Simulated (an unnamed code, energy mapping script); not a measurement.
## FeCl3 monolayer: exchange couplings from total energies

How strongly do the moments of FeCl3 monolayer couple under PBE+U (3.82 eV)? The plan is to run several orders and fit a Heisenberg model.

Program: the unnamed code. Level of theory: PBE with U = 3.82 eV on Fe d, ortho-atomic projectors; plane waves, U on orthogonalised atomic orbitals unless named otherwise, collinear spin, no spin–orbit coupling. Results are calculated unless marked as measured.

## (1) Starting point

The cell holds 8 atoms: 2 Fe and 6 Cl. Cell: a = 6.100 Å, b = 6.100 Å, c = 17.727 Å, α = 90.0°, β = 90.0°, γ = 120.0°. It derives from FeCl3. one layer cut from the bulk crystal, unrelaxed, 15 A of vacuum. Vacuum lies along c.

As a file:

```cif
data_structure
_symmetry_space_group_name_H-M 'P 1'
_symmetry_Int_Tables_number 1
_cell_length_a 6.1004
_cell_length_b 6.1004
_cell_length_c 17.7267
_cell_angle_alpha 90.000
_cell_angle_beta 90.000
_cell_angle_gamma 120.000
_cell_volume 571.31
loop_
_atom_site_label
_atom_site_type_symbol
_atom_site_fract_x
_atom_site_fract_y
_atom_site_fract_z
_atom_site_occupancy
Fe1 Fe 0.66667 0.33333 0.49973 1
Cl2 Cl 0.35989 0.99980 0.57691 1
Cl3 Cl 0.00020 0.36009 0.57691 1
Cl4 Cl 0.63991 0.64011 0.57691 1
Cl5 Cl 0.99981 0.64159 0.42309 1
Cl6 Cl 0.64178 0.00019 0.42309 1
Cl7 Cl 0.35841 0.35822 0.42309 1
Fe8 Fe 0.33333 0.66667 0.49989 1
```

The cell comes from a database of computed structures, and need not be the one that the compound takes in experiment.

The U corrects the self-interaction that lets semilocal functionals spread d and f electrons too far. Its value here is typed, not computed.

## (2) A first run with parallel moments

One run in the crystal's own cell, under LDA with U = 4.73 eV on Fe d, ortho-atomic projectors, shows which elements keep a moment. Transition or f elements with 0.3 μB or more enter the spin model; moments induced on other atoms do not.

File input.yaml:

```yaml
crystal:
  lattice:
    - [6.100388011, 0.0, 0.0]
    - [-3.050194006, 5.28309099, 0.0]
    - [0.0, 0.0, 17.726677]
  atoms:
    - { symbol: Fe, position: [0.666667, 0.333333, 0.499727], spin: 4.0 }
    - { symbol: Cl, position: [0.359889, 0.9998, 0.576909] }
    - { symbol: Cl, position: [0.0002, 0.360088, 0.576909] }
    - { symbol: Cl, position: [0.639912, 0.640111, 0.576909] }
    - { symbol: Cl, position: [0.999809333, 0.641586667, 0.423091] }
    - { symbol: Cl, position: [0.641778333, 0.000190667, 0.423091] }
    - { symbol: Cl, position: [0.358413333, 0.358221667, 0.423091] }
    - { symbol: Fe, position: [0.333333667, 0.666666333, 0.499892], spin: 4.0 }
magnetization:
  spin_polarized: true
kpoints:
  mp_grid: { grid: [5, 5, 1] }
hamiltonian:
  xc: lda
  hubbard:
    sites: [{ species: Fe, l: d, u_eff: 4.73 }]
    projectors: ortho-atomic
scf:
  occupations: { method: fermi_dirac, width: 0.05 }
output:
  eigenvalues: true
```

Run with:

```sh
> dft run input.yaml --threads 4 --pin off --max-ram 8192MiB --backend cpu --events-out ev --progress --plain --runs-dir out
```

Numbers of over 12 decimals in the logs are rounded to 6 here.

What it wrote:

```text
Engine: dft, aarch64-unknown-linux-gnu
Pseudopotentials: kind: paw
Pseudopotential: Fe, paw, valence charge 16, recommended cutoff 420 eV (normal), Fe.paw
Pseudopotential: Cl, paw, valence charge 7, recommended cutoff 420 eV (normal), Cl.paw
Functional definition: SPW92
  exchange = slater_x
  correlation = pw_c
Crystal: 8 atoms, lattice volume = 571.311 Å³
Basis set: ecut = 420 eV, 11153 PW (Γ)
Bands: 50, of which v1, the nominal top of the filled ones, is band 37 counted from 1 (36 counted from 0)
Symmetry: 3 space group operations
Space group: P3 (ITA 143), of the structure as read, at distance tolerance 8.3e-5 Å
Magnetic group: BNS 143.1 (UNI 1231), of the structure as read, at distance tolerance 8.3e-5 Å
k-points: 5 of 25 (time reversal used)
Non-local potential: Fe, projectors of the file, l = 0: 3, l = 1: 2, l = 2: 3, l = 3: 1
Non-local potential: Cl, projectors of the file, l = 0: 2, l = 1: 2, l = 2: 2
PAW form: soft (Blöchl's): semilocal exchange-correlation on the pseudo side does not see the compensation charge
PAW frozen core: Fe, regenerated for the run's functional, and the local potential with it (the file was generated under x = pbe(κ = 0.804, μ = 0.219515), c = pbe(β = 0.066725))
PAW frozen core: Cl, regenerated for the run's functional, and the local potential with it (the file was generated under x = pbe(κ = 0.804, μ = 0.219515), c = pbe(β = 0.066725))
PAW one-centre angular grid: Fe, 590 points (default); XC on 64 Gauss nodes
PAW one-centre angular grid: Cl, 110 points (default); XC on 64 Gauss nodes
Initial density: superposition of atomic densities (neutral atoms: chi_scale 0, normalization atom)
Starting moments: Σ|m| = 8 μB on 2 of 8 sites
Initial wavefunctions: pseudopotential atomic-orbital guess
Functional: x = slater, c = lda
SCF iter   1: F=—  HF=-15106.110593 eV  |F-HF|=—  |Δ(HF+E_count)|=         —  Δρ=3.62e-2 (↑1.05e-2 ↓3.62e-2)  dr2=1.11e1  dr2_m=1.83e0  M=10.000 μB ∫|m|=10.013 μB  β_m=1.00  ethr=3.10e-3  ⟨swp⟩=8.6  Hψ=2303  notcnv=0  defer=2
preconditioner: auto → Resta (q_TF=auto, 1.941 Å⁻¹)  ε∞=2.1  [insulator: Δε(μ)=2.399 eV  Ē_g=11.129 eV  σ=0.050 eV  W_gap=1.00  n_scr=64 (ndim 8)  ℏωp=11.8 eV  f_vac=0.656  D(μ)=0.00/eV (n_scr^D=0)  ε∞_Penn≈2.1  vacuum switching on, ρ_ref=9.0e-3 e/Å³]
spin=Collinear: Resta preconditioning applied to the charge; magnetization (m = ρ↑ − ρ↓) channel mixes plain (no charge-response kernel on spin).
SCF iter   2: F=—  HF=-15103.779361 eV  |F-HF|=—  |Δ(HF+E_count)|=    2.33e0  Δρ=1.10e-2 (↑6.81e-3 ↓1.10e-2)  dr2=5.36e-1  dr2_m=2.35e-1  M=10.000 μB ∫|m|=10.013 μB  β_m=0.30  ethr=3.10e-3  ⟨swp⟩=3.4  Hψ=1101  notcnv=0  defer=54
[...]
SCF iter  19: F=—  HF=-15104.876485 eV  |F-HF|=—  |Δ(HF+E_count)|=   7.91e-8  Δρ=4.04e-6 (↑2.13e-6 ↓4.04e-6)  dr2=1.77e-7  dr2_m=1.44e-8  M=10.000 μB ∫|m|=10.015 μB  β_m=0.64  ethr=7.51e-10  ⟨swp⟩=1.9  Hψ=622  notcnv=0  defer=51
SCF iter  20: F=—  HF=-15104.876485 eV  |F-HF|=—  |Δ(HF+E_count)|=   2.89e-9  Δρ=3.18e-6 (↑1.29e-6 ↓3.18e-6)  dr2=1.15e-7  dr2_m=6.81e-9  M=10.000 μB ∫|m|=10.015 μB  β_m=0.48  ethr=1.35e-10  ⟨swp⟩=18.2  Hψ=2041  notcnv=0
iter 21 did not close the SCF: its close was put off for the exchange–correlation potential of the local minority spin (scf_convergence_deferred on its scf_iter line)
SCF iter  21: F=-15104.876485 eV  HF=-15104.876485 eV  |F-HF|=6.97e-10  |Δ(HF+E_count)|=   1.55e-8  Δρ=4.36e-7 (↑2.34e-7 ↓4.36e-7)  dr2=9.42e-10  dr2_m=3.20e-10  M=10.000 μB ∫|m|=10.015 μB  β_m=0.74  ethr=1.35e-10  ⟨swp⟩=2.0  Hψ=909  notcnv=0
SCF iter  22: F=-15104.876485 eV  HF=-15104.876485 eV  |F-HF|=3.06e-10  |Δ(HF+E_count)|=   6.88e-9  Δρ=1.78e-7 (↑8.77e-8 ↓1.78e-7)  dr2=4.88e-10  dr2_m=3.59e-11  M=10.000 μB ∫|m|=10.015 μB  ethr=1.27e-12  ⟨swp⟩=1.5  Hψ=1624  notcnv=0
SCF 1 converged in 22 iterations: F = -15104.876485 eV  dr2 = 4.88e-10
[...]
SCF converged after 22 iterations
Magnetization: 10.0000 μB (42.0000 up, 32.0000 down)
Absolute magnetization: 10.0150 μB (∫|ρ↑−ρ↓|, with the PAW one-centre terms)
Spin contamination: 0.0091 ħ² per cell (⟨S²⟩ above its minimum at these occupations)
Per-site moments (μB) at R_I (Å): [(3.932977, 0.983987), (0.225570, 0.984049), (0.225570, 0.984049), (0.225570, 0.984049), (0.224402, 0.983987), (0.224402, 0.983987), (0.224402, 0.983987), (3.933027, 0.984049)]
Free energy (F): -15104.876485 eV
Harris-Foulkes:  -15104.876485 eV  (|F-HF|=3.06e-10)
Internal energy: -15104.876485 eV  (E = F + TS)
E sigma→0 (E₀):  -15104.876485 eV
Entropy (-TS):   -0.000000 eV (-0.000 meV/atom)
Fermi energy:    -3.501279 eV
--- Per-component energies (eV) ---
  E_band       = -1618.805809
  E_kinetic    = 1631.775520
  E_local      = -35933.152524  (includes V_loc(G=0)·N_el)
  E_nonlocal   = 640.136188
  E_hartree    = 16831.846193
  E_xc         = -857.699465
  E_vxc        = -1016.106252  (∫ρ·V_xc dr)
  E_hubbard    = 3.385724  (on-site DFT+U / exact-exchange correction)
  E_vhub       = -21.788505  (the Hubbard potential's part of the band-sum identity)
  E_paw        = -6362.640502  (= ΣΔE_a)
  E_vpaw       = -583.363590  (= ΣTr[D̂ρ^β])
  E_aug_tail   = 0.002309  (compensation charges beyond the density's cutoff)
  E_ewald      = 8939.524049
  E_core_change = 1.946022  (= ΣΔE_core)
  E_smearing   = -0.000000  (= −TS)
  E_closure    = 0.000000  (closes the sum)
  Σ components = -15104.876485   (vs F -15104.876485, Δ=0.00e0)
--- Band table (eV; the first three rows and the last of 10) ---
  k-point 0 ↑: bands = [... 33 lower, -5.3780, -5.2119, -5.2119, -4.9207, -4.9207, -4.6526, -4.6526, -4.3339, ... 9 higher]
  k-point 1 ↑: bands = [... 33 lower, -5.3696, -5.2905, -5.1821, -5.1575, -4.9361, -4.6994, -4.6858, -4.5055, ... 9 higher]
  k-point 2 ↑: bands = [... 33 lower, -5.5914, -5.4282, -5.2520, -5.0983, -4.9039, -4.7175, -4.6569, -4.5536, ... 9 higher]
  k-point 4 ↓: bands = [... 33 lower, -2.5423, -2.4625, -2.4558, -2.3840, -2.2625, -2.1492, -2.0334, -2.0169, ... 9 higher]
Occupation matrices written to <dir>
```

Run time: 15 s. Hardware: 4 threads of Arm Neoverse V1, shared host; peak memory 0.99 GiB; 56 s of CPU time.

Spin moment in the sphere by atom:

| atom | spin moment in the sphere (μB) |
| --- | --- |
| Fe1 | 3.93 |
| Cl2 | 0.23 |
| Cl3 | 0.23 |
| Cl4 | 0.23 |
| Cl5 | 0.22 |
| Cl6 | 0.22 |
| Cl7 | 0.22 |
| Fe8 | 3.93 |

The run ends ferromagnetic; Fe carries the moments.

## (3) Seed run in the crystal's own cell

A corrected shell can settle in several orbital fillings. One parallel run, with an occupation width a fifth wider than the orders use, therefore is to supply the occupation matrices. All orders start from them.

Edit input.yaml of step 2 so:

```diff
@@ -17,10 +17,10 @@
 kpoints:
-  mp_grid: { grid: [5, 5, 1] }
+  mp_grid: { grid: [6, 6, 1] }
 hamiltonian:
-  xc: lda
+  xc: pbe
   hubbard:
-    sites: [{ species: Fe, l: d, u_eff: 4.73 }]
+    sites: [{ species: Fe, l: d, u_eff: 3.82 }]
     projectors: ortho-atomic
 scf:
-  occupations: { method: fermi_dirac, width: 0.05 }
+  occupations: { method: fermi_dirac, width: 0.084 }
 output:
```

What it wrote:

```text
[...]
Crystal: 8 atoms, lattice volume = 571.311 Å³
Basis set: ecut = 420 eV, 11153 PW (Γ)
Bands: 50, of which v1, the nominal top of the filled ones, is band 37 counted from 1 (36 counted from 0)
Symmetry: 3 space group operations
[...]
k-points: 8 of 36 (time reversal used)
[...]
Starting moments: Σ|m| = 8 μB on 2 of 8 sites
[...]
SCF iter   1: F=—  HF=-15441.714829 eV  |F-HF|=—  |Δ(HF+E_count)|=         —  Δρ=3.61e-2 (↑1.13e-2 ↓3.61e-2)  dr2=1.15e1  dr2_m=1.94e0  M=10.000 μB ∫|m|=10.013 μB  β_m=1.00  ethr=3.10e-3  ⟨swp⟩=7.7  Hψ=3574  notcnv=0  defer=19
[...]
SCF iter  19: F=-15440.684242 eV  HF=-15440.684242 eV  |F-HF|=2.98e-8  |Δ(HF+E_count)|=   2.23e-9  Δρ=1.88e-6 (↑1.08e-6 ↓1.88e-6)  dr2=3.58e-8  dr2_m=2.95e-9  M=10.000 μB ∫|m|=10.025 μB  ethr=1.35e-10  ⟨swp⟩=16.7  Hψ=2896  notcnv=0
SCF 1 converged in 19 iterations: F = -15440.684242 eV  dr2 = 3.58e-8
[...]
SCF converged after 19 iterations
Magnetization: 9.9999 μB (42.0000 up, 32.0000 down)
Absolute magnetization: 10.0253 μB (∫|ρ↑−ρ↓|, with the PAW one-centre terms)
[...]
Per-site moments (μB) at R_I (Å): [(3.952560, 0.983987), (0.225911, 0.984049), (0.225911, 0.984049), (0.225911, 0.984049), (0.224725, 0.983987), (0.224725, 0.983987), (0.224725, 0.983987), (3.952594, 0.984049)]
Free energy (F): -15440.684242 eV
[...]
Internal energy: -15440.684184 eV  (E = F + TS)
E sigma→0 (E₀):  -15440.684213 eV
Entropy (-TS):   -0.000057 eV (-0.007 meV/atom)
Fermi energy:    -3.289353 eV
[...]
--- Band table (eV; the first three rows and the last of 16) ---
  k-point 0 ↑: bands = [... 33 lower, -5.1809, -5.0118, -5.0118, -4.7264, -4.7264, -4.4464, -4.4464, -4.1256, ... 9 higher]
  k-point 1 ↑: bands = [... 33 lower, -5.1624, -5.0640, -4.9737, -4.9116, -4.7394, -4.4802, -4.4670, -4.2569, ... 9 higher]
  k-point 2 ↑: bands = [... 33 lower, -5.2869, -5.2313, -5.0734, -4.9390, -4.7150, -4.4896, -4.4552, -4.3544, ... 9 higher]
  k-point 7 ↓: bands = [... 33 lower, -2.2688, -2.2687, -2.2624, -2.1101, -2.1101, -1.8970, -1.7733, -1.7733, ... 9 higher]
Occupation matrices written to <dir>
```

Wall time 18 s (4 threads); peak memory 1.1 GiB.

Read from the output:

```
final state                       : ferromagnetic
electrons in the corrected shells : 6.026, 6.026 e
largest moment                    : 3.953 μB
```

## (4) Order 1: parallel, cell A of 8 atoms

Each cell gets its own parallel run on the same mesh, so that most of the mesh error cancels in the differences.

input.yaml, the sections that differ from step 3:

```yaml
hamiltonian:
  xc: pbe
  hubbard:
    sites:
      - { species: Fe, l: d, u_eff: 3.82 }
      - { site: 0, l: d, u_eff: 3.82, starting_ns: [{ spin: up, occupation_matrix: fe1_major }, { spin: down, occupation_matrix: fe1_minor }] }
      - { site: 7, l: d, u_eff: 3.82, starting_ns: [{ spin: up, occupation_matrix: fe8_major }, { spin: down, occupation_matrix: fe8_minor }] }
    projectors: ortho-atomic
    occupation_matrices:
      fe1_major:
        matrix:
          - [0.998, 0.0, 0.0, 0.0, 0.0]
          - [0.0, 0.997, 0.0, 0.001, 0.0]
          - [0.0, 0.0, 0.997, 0.0, -0.001]
          - [0.0, 0.001, 0.0, 0.998, 0.0]
          - [0.0, 0.0, -0.001, 0.0, 0.998]
      fe1_minor:
        matrix:
          - [0.073, 0.0, 0.0, 0.0, 0.0]
          - [0.0, 0.297, 0.0, -0.147, -0.001]
          - [0.0, 0.0, 0.297, -0.001, 0.147]
          - [0.0, -0.147, -0.001, 0.186, 0.0]
          - [0.0, -0.001, 0.147, 0.0, 0.186]
      fe8_major:
        matrix:
          - [0.998, 0.0, 0.0, 0.0, 0.0]
          - [0.0, 0.997, 0.0, 0.001, 0.0]
          - [0.0, 0.0, 0.997, 0.0, -0.001]
          - [0.0, 0.001, 0.0, 0.998, 0.0]
          - [0.0, 0.0, -0.001, 0.0, 0.998]
      fe8_minor:
        matrix:
          - [0.073, 0.0, 0.0, 0.0, 0.0]
          - [0.0, 0.297, 0.0, -0.147, 0.001]
          - [0.0, 0.0, 0.297, 0.001, 0.147]
          - [0.0, -0.147, 0.001, 0.186, 0.0]
          - [0.0, 0.001, 0.147, 0.0, 0.186]
scf:
  occupations: { method: fermi_dirac, width: 0.07 }
output:
  eigenvalues: true
  write_density: true
  write_potential: true
  elf: true
  volumetric_format: npy
# crystal, magnetization, kpoints: as in step 3
```

What it wrote:

```text
[...]
Crystal: 8 atoms, lattice volume = 571.311 Å³
Basis set: ecut = 420 eV, 11153 PW (Γ)
Bands: 50, of which v1, the nominal top of the filled ones, is band 37 counted from 1 (36 counted from 0)
Symmetry: 3 space group operations
[...]
k-points: 8 of 36 (time reversal used)
[...]
Starting moments: Σ|m| = 8 μB on 2 of 8 sites
[...]
SCF iter   1: F=—  HF=-15441.683296 eV  |F-HF|=—  |Δ(HF+E_count)|=         —  Δρ=3.38e-2 (↑1.13e-2 ↓3.38e-2)  dr2=1.01e1  dr2_m=1.73e0  M=10.000 μB ∫|m|=10.013 μB  β_m=1.00  ethr=3.10e-3  ⟨swp⟩=7.6  Hψ=3564  notcnv=0  defer=14
[...]
SCF iter  16: F=-15440.684237 eV  HF=-15440.684237 eV  |F-HF|=2.80e-8  |Δ(HF+E_count)|=   1.69e-8  Δρ=1.67e-6 (↑6.13e-7 ↓1.67e-6)  dr2=2.91e-8  dr2_m=1.78e-9  M=10.000 μB ∫|m|=10.025 μB  ethr=1.35e-10  ⟨swp⟩=1.4  Hψ=2140  notcnv=0
SCF 1 converged in 16 iterations: F = -15440.684237 eV  dr2 = 2.91e-8
[...]
WARN: The output density's exchange-correlation potential varies sharply where the density is thin. Do not read a vacuum level from v_tot or v_xc, or from such a field of the output density. On a cell that repeats whose density bears no net charge and no dipole along the vacuum's axis use v_es (v_loc + v_h of the components); under efield.dipole_correction with no amplitude use v_es + v_field, which holds any externa [...]
SCF converged after 16 iterations
Magnetization: 10.0000 μB (42.0000 up, 32.0000 down)
Absolute magnetization: 10.0253 μB (∫|ρ↑−ρ↓|, with the PAW one-centre terms)
[...]
Per-site moments (μB) at R_I (Å): [(3.952549, 0.983987), (0.225921, 0.984049), (0.225921, 0.984049), (0.225921, 0.984049), (0.224737, 0.983987), (0.224737, 0.983987), (0.224737, 0.983987), (3.952566, 0.984049)]
Free energy (F): -15440.684237 eV
[...]
Internal energy: -15440.684232 eV  (E = F + TS)
E sigma→0 (E₀):  -15440.684235 eV
Entropy (-TS):   -0.000006 eV (-0.001 meV/atom)
Fermi energy:    -3.284734 eV
[...]
--- Specified on-site occupations, and those of the state reported ---
  electrons in the specified blocks: 12.0540 specified, 12.0514 found
  site 0 (l=d) ↓: largest change of an orbital's occupation 0.0005; electrons 1.0390 specified, 1.0376 found; spectral distance 0.0007
[...]
site 0 (l=d) ↑: largest change of an orbital's occupation 0.0003; electrons 4.9880 specified, 4.9880 found; spectral distance 0.0005
[...]
--- Band table (eV; the first three rows and the last of 16) ---
  k-point 0 ↑: bands = [... 33 lower, -5.1809, -5.0118, -5.0118, -4.7264, -4.7264, -4.4465, -4.4465, -4.1256, ... 9 higher]
  k-point 1 ↑: bands = [... 33 lower, -5.1624, -5.0640, -4.9737, -4.9116, -4.7394, -4.4802, -4.4670, -4.2569, ... 9 higher]
  k-point 2 ↑: bands = [... 33 lower, -5.2869, -5.2313, -5.0733, -4.9390, -4.7150, -4.4896, -4.4553, -4.3544, ... 9 higher]
  k-point 7 ↓: bands = [... 33 lower, -2.2689, -2.2688, -2.2625, -2.1102, -2.1102, -1.8971, -1.7735, -1.7734, ... 9 higher]
Occupation matrices written to <dir>
```

It took 21 s on 4 threads; peak memory 1.3 GiB.

Spin moment in the sphere by atom:

```
atom  spin moment in the sphere (μB)
 Fe1                            3.95
 Cl2                            0.23
 Cl3                            0.23
 Cl4                            0.23
 Cl5                            0.22
 Cl6                            0.22
 Cl7                            0.22
 Fe8                            3.95
```

The run ends ferromagnetic.

Spin density in the ca plane at fractional y = 0.333, with atoms of Fe and Cl within 0.2 Å of it.

Values in e/Å³, 8 rows by 16 columns, each cell a mean:
```
0.0 0.0 0.0 0.0 0.0 0.0 0.0 0.0 0.0 0.1 0.0 0.0 0.0 0.0 0.0 0.0
0.0 0.0 0.0 0.0 0.0 0.0 0.0 0.3 0.3 0.0 0.0 0.0 0.0 0.0 0.0 0.0
0.0 0.0 0.0 0.0 0.0 0.0 0.0 1.8 2.9 0.0 0.0 0.0 0.0 0.0 0.0 0.0
0.0 0.0 0.0 0.0 0.0 0.0 0.0 0.3 0.5 0.0 0.0 0.0 0.0 0.0 0.0 0.0
0.0 0.0 0.0 0.0 0.0 0.0 0.1 0.0 0.0 0.0 0.0 0.0 0.0 0.0 0.0 0.0
0.0 0.0 0.0 0.0 0.0 0.0 0.1 0.0 0.0 0.0 0.0 0.0 0.0 0.0 0.0 0.0
0.0 0.0 0.0 0.0 0.0 0.0 0.0 0.0 0.0 0.0 0.0 0.0 0.0 0.0 0.0 0.0
0.0 0.0 0.0 0.0 0.0 0.0 0.0 0.0 0.0 0.1 0.0 0.0 0.0 0.0 0.0 0.0
```
Columns run along c (17.7 Å), rows up along a (6.1 Å). Atoms in or near the plane, at fractional coordinates: Fe at (0.50, 0.67), Cl at (0.58, 0.00), Cl at (0.42, 0.36).

ELF in the ca plane at fractional y = 0.333, with atoms of Fe and Cl within 0.2 Å of it. It is the smooth field of the valence electrons, not physical close to the nuclei.

Ten even steps from '0' (0.00) to '9' (0.89), each cell a mean:
```
00000000000000000000015986899620000000000000
00000000000000000000003799997410000000000000
00000000000000000001111368864200000000000000
00000000000000000001245312210000000000000000
00000000000000000000389510000000000000000000
00000000000000000011377410000000000000000000
00000000000000013454233211000000000000000000
00000000000000247899731011000000000000000000
00000000000001379988962000000000000000000000
00000000000001479966972000000000000000000000
00000000000001379988972000000000000000000000
00000000000000258999851133321000000000000000
00000000000000024676411588875200000000000000
00000000000000000111003899997410000000000000
00000000000000000000015986899620000000000000
```
Columns run along c (17.7 Å), rows up along a (6.1 Å). Atoms in or near the plane, at fractional coordinates: Fe at (0.50, 0.67), Cl at (0.58, 0.00), Cl at (0.42, 0.36).

[end of part 1 of 3]

[Logs and program files are shortened in this print: banners, set-up blocks, solver, clock and traceback lines can be left out without a mark of their own.]

[Logs are printed without paths, hosts, clocks, repeated set-up lines and the standing remarks that a program may print on its own settings, such as how far it seeks lower states.]

[Hosts, paths, dates, database ids (printed as entryN), source tags and the programs' standing remarks are cut or masked in the printed files.]

[Where a cell is said to come from a database of computed structures, the database is the Materials Project.]
